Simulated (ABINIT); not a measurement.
# Calculated records

**Ta (Im-3m): phonons and their coupling to the electrons**

Symmetry: Im-3m, No. 229, cubic system. Conventional cell: a = 3.320 Å, b = 3.320 Å, c = 3.320 Å, α = 90.00°, β = 90.00°, γ = 90.00°. Nearest to Ta lie 8 Ta at 2.87 Å.

```xyz
1
Lattice="-1.6598 1.6598 1.6598 1.6598 -1.6598 1.6598 1.6598 1.6598 -1.6598" Properties=species:S:1:pos:R:3 pbc="T T T"
Ta    0.0000    0.0000    0.0000
```

| Quantity | Value |
| --- | --- |
| method | DFT PBE, scalar-relativistic, plane waves, PseudoDojo norm-conserving pseudopotentials |
| program | ABINIT 10.8.3 |
| settings of one run | cutoff 25 Ha, 12×12×12 k-mesh, nonlocal form Legendre, Gaussian occupations, smearing width 0.01 Ha, tolvrs 1.00e-10, 4×4×4 q-mesh |
| notes | The program’s warnings: ASR/=0 not allowed with q/=0 => ASR reset to 0 locally 
. The base run prints -0.57 GPa, mostly the error of a finite basis; the relaxation, with a smoothed and higher cutoff, had brought the cell to rest. These are harmonic frequencies at zero temperature: anharmonic shifts and linewidths and thermal expansion are left out. Spin-orbit coupling is left out, which can matter for the heavy elements here. In a metal the frequencies hang on the k mesh and the smearing, most of all near Kohn anomalies. |
| space group after relaxation | Im-3m |
| volume per atom | 18.3 Å³ |
| q mesh | 4×4×4 |
| lowest mode on the q mesh (acoustic ones at the zone centre apart) | 58.6 cm⁻¹ |
| zero-point energy per atom | 20.7 meV |
| heat capacity at 300 K | 24.3 J/(mol atoms K) |
| vibrational entropy at 300 K | 42.1 J/(mol atoms K) |
| electron-phonon coupling constant | 0.827 |
| logarithmic mean frequency weighted by the coupling | 149.6 K |
| density of states at the Fermi level | 1.34 states/eV/cell |
| imaginary modes on the q mesh | none |

The electron-phonon coupling of Ta (Im-3m) is intermediate, λ = 0.83 with ω_log = 150 K, which gives an estimated Tc of 6.1 K at μ* = 0.13; the meshes were not tested. Ta (Im-3m) is dynamically stable on the 4×4×4 mesh; its spectrum reaches 163 cm⁻¹.

Measured cost of this study's runs, whether or not they are used above (ABINIT, PBE, Ta, 1 atom), on shared hosts:

| run | k-mesh | cutoff | q-mesh | hardware | runs | wall time |
| --- | --- | --- | --- | --- | --- | --- |
| single point | 8×8×8 | 25 Ha | – | 4 MPI ranks of AMD EPYC 9R14 (Zen 4) | 1 | 3.2 s |
| relax cell and atoms | 12×12×12 | 32 Ha | – | 4 MPI ranks of AMD EPYC 9R14 (Zen 4) | 1 | 21 s |
| single point | 12×12×12 | 25 Ha | – | 4 MPI ranks of AMD EPYC 9R14 (Zen 4) | 1 | 6.3 s |
| zone-centre linear response | 12×12×12 | 25 Ha | – | 4 MPI ranks of AMD EPYC 9R14 (Zen 4) | 1 | 11 s |
| phonons by linear response | 12×12×12 | 25 Ha | 4×4×4 | 4 MPI ranks of AMD EPYC 9R14 (Zen 4) | 1 | 14 min |
| phonon dispersion | 12×12×12 | 25 Ha | 4×4×4 | 1 thread of AMD EPYC 9R14 (Zen 4) | 1 | 0.72 s |
| phonon density of states | 12×12×12 | 25 Ha | 4×4×4 | 1 thread of AMD EPYC 9R14 (Zen 4) | 1 | 0.79 s |
| non-self-consistent bands | 36×36×36 | 25 Ha | – | 4 MPI ranks of AMD EPYC 9R14 (Zen 4) | 1 | 57 s |
| electron-phonon coupling | 36×36×36 | 25 Ha | 4×4×4 | 4 MPI ranks of AMD EPYC 9R14 (Zen 4) | 3 | 7.3 to 19 min each |

Each time is that of one step. Some steps read the files of earlier runs, which need not all be listed here.

[Host names and launcher messages were left out of these logs when they were recorded.]

[Logs are printed without paths, hosts, clocks, repeated set-up lines and the standing remarks that a program may print on its own settings, such as how far it seeks lower states.]

[Hosts, paths, dates, database ids (printed as entryN), source tags and the programs' standing remarks are cut or masked in the printed files.]
